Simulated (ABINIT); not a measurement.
# BAs (F-43m): G0W0 in ABINIT against the wavefunction cutoff in GW, part 2 of 2

How does the gap of BAs (F-43m) converge in the wavefunction cutoff in GW?

ABINIT 10.8.3; PBE and many-body steps on it, plane waves. Known limits of the many-body steps: not at the basis limit; exchange with frozen shells missing; no spin-orbit coupling.

So far. Step 2 (Screening, 6×6×6 mesh, 70 bands, screening to 195.9 eV): Local fields lower ε∞ by 9 %. Step 5 (19 Ha): The gap on the mesh goes from 1.29 eV to 2.13 eV, a correction of +0.84 eV.

### Step 6. Screening, 6×6×6 mesh, 70 bands, screening to 195.9 eV

This step: RPA screening on PBE, plane waves, norm-conserving pseudopotentials.

run.abi

```
acell 3*1.0 Angstrom
rprim 
  -0.000000000000 2.388500000000 2.388500000000
  2.388500000000 -0.000000000000 2.388500000000
  2.388500000000 2.388500000000 -0.000000000000
ntypat 2
znucl 5 33
natom 2
typat 1 2
xred 
  0.000000000000 0.000000000000 0.000000000000
  0.250000000000 0.250000000000 0.250000000000
pp_dirpath "pseudos"
pseudos "B.upf, As.upf"
ecut 38
ngkpt 6 6 6
nshiftk 1
shiftk 0 0 0
kptopt 1
chksymbreak 0
istwfk *1
occopt 1
irdwfk 1
optdriver 3
nband 70
ecuteps 7.2
inclvkb 2
awtr 1
symchi 1
ecutwfn 28.5
indata_prefix "in"
outdata_prefix "out"
tmpdata_prefix "tmp"
```

On the command line:

```bash
$ OMP_NUM_THREADS=1 mpirun -n 8 abinit run.abi > log
```

The log of the run:

```text
.Version 10.8.3 of ABINIT. v10.8.2 released Aug 2026.

 Symmetries : space group F-4 3 m (#216); Bravais cF (face-center cubic)
[... echo of the input left out ...]
== DATASET  1 ==================================================================
-   mpi_nproc: 8, omp_nthreads: 1 (-1 if OMP is not activated)

--- !DatasetInfo
iteration_state: {dtset: 1, }
dimensions: {natom: 2, nkpt: 16, mband: 70, nsppol: 1, nspinor: 1, nspden: 1, mpw: 1363, }
cutoff_energies: {ecut:  28.5, pawecutdg:  -1.0, }
[...]
--------------------------------------------------------------------------------
[... chi0 elements left out ...]
 For q-point:  0.000010 0.000020 0.000030
  dielectric constant =  10.4882
  dielectric constant without local fields =  11.4971

  Average fulfillment of the sum rule on Im[epsilon] for q-point    1 :     59.66  [%]
[... wings left out ...]
  q-point number  2        q = ( 0.166667, 0.000000, 0.000000) [r.l.u.]
--------------------------------------------------------------------------------
[... chi0 elements left out ...]
  Average fulfillment of the sum rule on Im[epsilon] for q-point    2 :     77.40  [%]

 [... 14 further q-points ...]
```

Wall time 24 s (8 MPI ranks of AMD EPYC 7B13 (Zen 3), shared host); peak memory 1.1 GiB.

Numbers from this step:

```
ε∞ with local fields, on this mesh, along the program's q direction : 10.49
the same without local fields                                       : 11.50
plasma frequency                                                    : 30.17 eV
plane waves in the screening matrix                                 : 169
```

### Step 7. 28.5 Ha

This step: G0W0 on PBE, plane waves, norm-conserving pseudopotentials.

Changes to run.abi since step 6:

```diff
@@ -23,8 +23,17 @@
 irdwfk 1
-optdriver 3
+optdriver 4
 nband 70
+gwcalctyp 0
+ecutsigx 28.5
+symsigma 1
+nkptgw 2
+kptgw 
+  0.0000000000 0.0000000000 0.0000000000
+  0.3333333333 0.3333333333 0.0000000000
+bdgw 
+  7 12
+  8 11
 ecuteps 7.2
-inclvkb 2
-awtr 1
-symchi 1
+irdscr 1
+ppmodel 1
 ecutwfn 28.5
```

The log of the run:

```text
.Version 10.8.3 of ABINIT. v10.8.2 released Aug 2026.

 Symmetries : space group F-4 3 m (#216); Bravais cF (face-center cubic)
[... echo of the input left out ...]
== DATASET  1 ==================================================================
-   mpi_nproc: 8, omp_nthreads: 1 (-1 if OMP is not activated)

--- !DatasetInfo
iteration_state: {dtset: 1, }
dimensions: {natom: 2, nkpt: 16, mband: 70, nsppol: 1, nspinor: 1, nspden: 1, mpw: 1363, }
cutoff_energies: {ecut:  28.5, pawecutdg:  -1.0, }
[...]
Band     E0 <VxcDFT>   SigX SigC(E0)      Z dSigC/dE  Sig(E)    E-E0       E
[...]
10   7.859 -11.350  -7.276  -3.883   0.815  -0.227 -11.194   0.156   8.015
       11   9.721 -10.884  -6.124  -4.500   0.814  -0.228 -10.672   0.212   9.933

== END DATASET(S) ==============================================================
================================================================================

 -outvars: echo values of variables after computation  --------
           etotal      0.0000000000E+00
            nband          70
             nkpt          16
          spgroup         216
 [... the other variables as echoed above ...]

 Calculation completed.
```

Wall time 6.3 s (8 MPI ranks); peak memory 1.1 GiB.

This step gave:

```yaml
g0w0_gap_on_the_points_computed: 2.141 eV
starting_gap_on_the_mesh: 1.294 eV
k_of_the_valence_top: 0, 0, 0
k_of_the_conduction_bottom: 0.3333, 0.3333, 0
least_direct_g0w0_gap_on_the_computed_points: 4.084 eV
```

Against the run before, the gap moves by +0.006 eV.

### Step 8. Screening, 6×6×6 mesh, 70 bands, screening to 195.9 eV

This step: RPA screening on PBE, plane waves, norm-conserving pseudopotentials.

Changes to run.abi since step 7:

```diff
@@ -23,18 +23,8 @@
 irdwfk 1
-optdriver 4
+optdriver 3
 nband 70
-gwcalctyp 0
-ecutsigx 28.5
-symsigma 1
-nkptgw 2
-kptgw 
-  0.0000000000 0.0000000000 0.0000000000
-  0.3333333333 0.3333333333 0.0000000000
-bdgw 
-  7 12
-  8 11
 ecuteps 7.2
-irdscr 1
-ppmodel 1
-ecutwfn 28.5
+inclvkb 2
+awtr 1
+symchi 1
 indata_prefix "in"
```

The log of the run:

```text
.Version 10.8.3 of ABINIT. v10.8.2 released Aug 2026.

 Symmetries : space group F-4 3 m (#216); Bravais cF (face-center cubic)
[... echo of the input left out ...]
== DATASET  1 ==================================================================
-   mpi_nproc: 8, omp_nthreads: 1 (-1 if OMP is not activated)

--- !DatasetInfo
iteration_state: {dtset: 1, }
dimensions: {natom: 2, nkpt: 16, mband: 70, nsppol: 1, nspinor: 1, nspden: 1, mpw: 2085, }
cutoff_energies: {ecut:  38.0, pawecutdg:  -1.0, }
[...]
--------------------------------------------------------------------------------
[... chi0 elements left out ...]
 For q-point:  0.000010 0.000020 0.000030
  dielectric constant =  10.4619
  dielectric constant without local fields =  11.4668

  Average fulfillment of the sum rule on Im[epsilon] for q-point    1 :     59.75  [%]
[... wings left out ...]
  q-point number  2        q = ( 0.166667, 0.000000, 0.000000) [r.l.u.]
--------------------------------------------------------------------------------
[... chi0 elements left out ...]
  Average fulfillment of the sum rule on Im[epsilon] for q-point    2 :     77.44  [%]

 [... 14 further q-points ...]
```

It took 21 s on 8 MPI ranks; peak memory 1.3 GiB.

This step gave:

- ε∞ with local fields, on this mesh, along the program's q direction: 10.46
- the same without local fields: 11.47
- plasma frequency: 30.18 eV
- plane waves in the screening matrix: 169

### Step 9. 38 Ha

This step: G0W0 on PBE, plane waves, norm-conserving pseudopotentials.

Changes to run.abi since step 8:

```diff
@@ -23,8 +23,17 @@
 irdwfk 1
-optdriver 3
+optdriver 4
 nband 70
+gwcalctyp 0
+ecutsigx 38
+symsigma 1
+nkptgw 2
+kptgw 
+  0.0000000000 0.0000000000 0.0000000000
+  0.3333333333 0.3333333333 0.0000000000
+bdgw 
+  7 12
+  8 11
 ecuteps 7.2
-inclvkb 2
-awtr 1
-symchi 1
+irdscr 1
+ppmodel 1
 indata_prefix "in"
```

The log of the run:

```text
.Version 10.8.3 of ABINIT. v10.8.2 released Aug 2026.

 Symmetries : space group F-4 3 m (#216); Bravais cF (face-center cubic)
[... echo of the input left out ...]
== DATASET  1 ==================================================================
-   mpi_nproc: 8, omp_nthreads: 1 (-1 if OMP is not activated)

--- !DatasetInfo
iteration_state: {dtset: 1, }
dimensions: {natom: 2, nkpt: 16, mband: 70, nsppol: 1, nspinor: 1, nspden: 1, mpw: 2085, }
cutoff_energies: {ecut:  38.0, pawecutdg:  -1.0, }
[...]
Band     E0 <VxcDFT>   SigX SigC(E0)      Z dSigC/dE  Sig(E)    E-E0       E
[...]
10   7.859 -11.353  -7.290  -3.883   0.815  -0.227 -11.206   0.147   8.005
       11   9.721 -10.888  -6.139  -4.500   0.814  -0.228 -10.685   0.203   9.924

== END DATASET(S) ==============================================================
================================================================================

 -outvars: echo values of variables after computation  --------
           etotal      0.0000000000E+00
            nband          70
             nkpt          16
          spgroup         216
 [... the other variables as echoed above ...]

 Calculation completed.
```

Elapsed: 6.6 s, on 8 MPI ranks; peak memory 1.2 GiB.

Numbers from this step:

| Property | Result |
| --- | --- |
| G0W0 gap on the points computed | 2.139 eV |
| starting gap on the mesh | 1.294 eV |
| k of the valence top | 0, 0, 0 |
| k of the conduction bottom | 0.3333, 0.3333, 0 |
| least direct G0W0 gap on the computed points | 4.085 eV |

Against the run before, the gap moves by −0.002 eV.

### Step 10. The runs together

Times are wall times on 8 MPI ranks of AMD EPYC 7B13 (Zen 3), shared host, good to a factor of about two. A run's time includes the screening step that it read.

```tsv
run	mesh	bands	screening cutoff (eV)	DFT gap (eV)	gap on the mesh (eV)	direct (eV)	ε∞ used	time
11.4 Ha	6×6×6	70	195.9	1.294	2.064	4.075	10.56	22 s
19 Ha	6×6×6	70	195.9	1.294	2.135	4.083	10.67	19 s
28.5 Ha	6×6×6	70	195.9	1.294	2.141	4.084	10.49	30 s
38 Ha	6×6×6	70	195.9	1.294	2.139	4.085	10.46	27 s
```

### Step 11. Outcome

```
11.4 Ha      : 2.064 eV
19 Ha        : 2.135 eV
28.5 Ha      : 2.141 eV
38 Ha        : 2.139 eV
known limits : not at the basis limit; exchange with frozen shells missing; no spin-orbit coupling
```

In words: The setting moved: wavefunction cutoff in GW. From 11.4 Ha to 38 Ha the gap moves by +0.08 eV. It holds to 0.03 eV from 19 Ha on. Bands and screening cutoff are coupled, so a series along one setting does not show full convergence. The exchange cutoff follows the wavefunction cutoff here. Bands and cutoff are finite, so the gap is not at the basis limit. The miss can reach some tenths of an eV and take either sign; the mesh is an error of its own. In the G0W0 runs levels were corrected at 2 k points alone, so a gap called «on the mesh» is the least over those, and an edge elsewhere would be missed. The norm-conserving file of at least one element keeps a d shell over frozen s and p shells of the same row. Exchange with those shells is missing from the self-energy, an error of 0.3 to 0.9 eV in cases checked, whose sign depends on which edge lies on those atoms. The many-body steps are scalar-relativistic: spin-orbit coupling is not in them.

[Paths, hosts, dates, memory and timing lines, banners, echoed tables and standing remarks are left out of the program output.]

[Logs are printed without paths, hosts, clocks, repeated set-up lines and the standing remarks that a program may print on its own settings, such as how far it seeks lower states.]

[Runs of the session that timed out or met a known fault of the program may be left out.]

[Hosts, paths, dates, database ids (printed as entryN), source tags and the programs' standing remarks are cut or masked in the printed files.]

[G0W0 gaps are taken among the corrected bands and points alone; a level outside them can change the order at an edge.]

[Where the unnamed code stands beside ABINIT at settings called matched, ABINIT's density can come from a denser mesh and the files from another edition; pairs whose starting gaps differed by over 0.03 eV were left out, so agreement reads better than it is.]
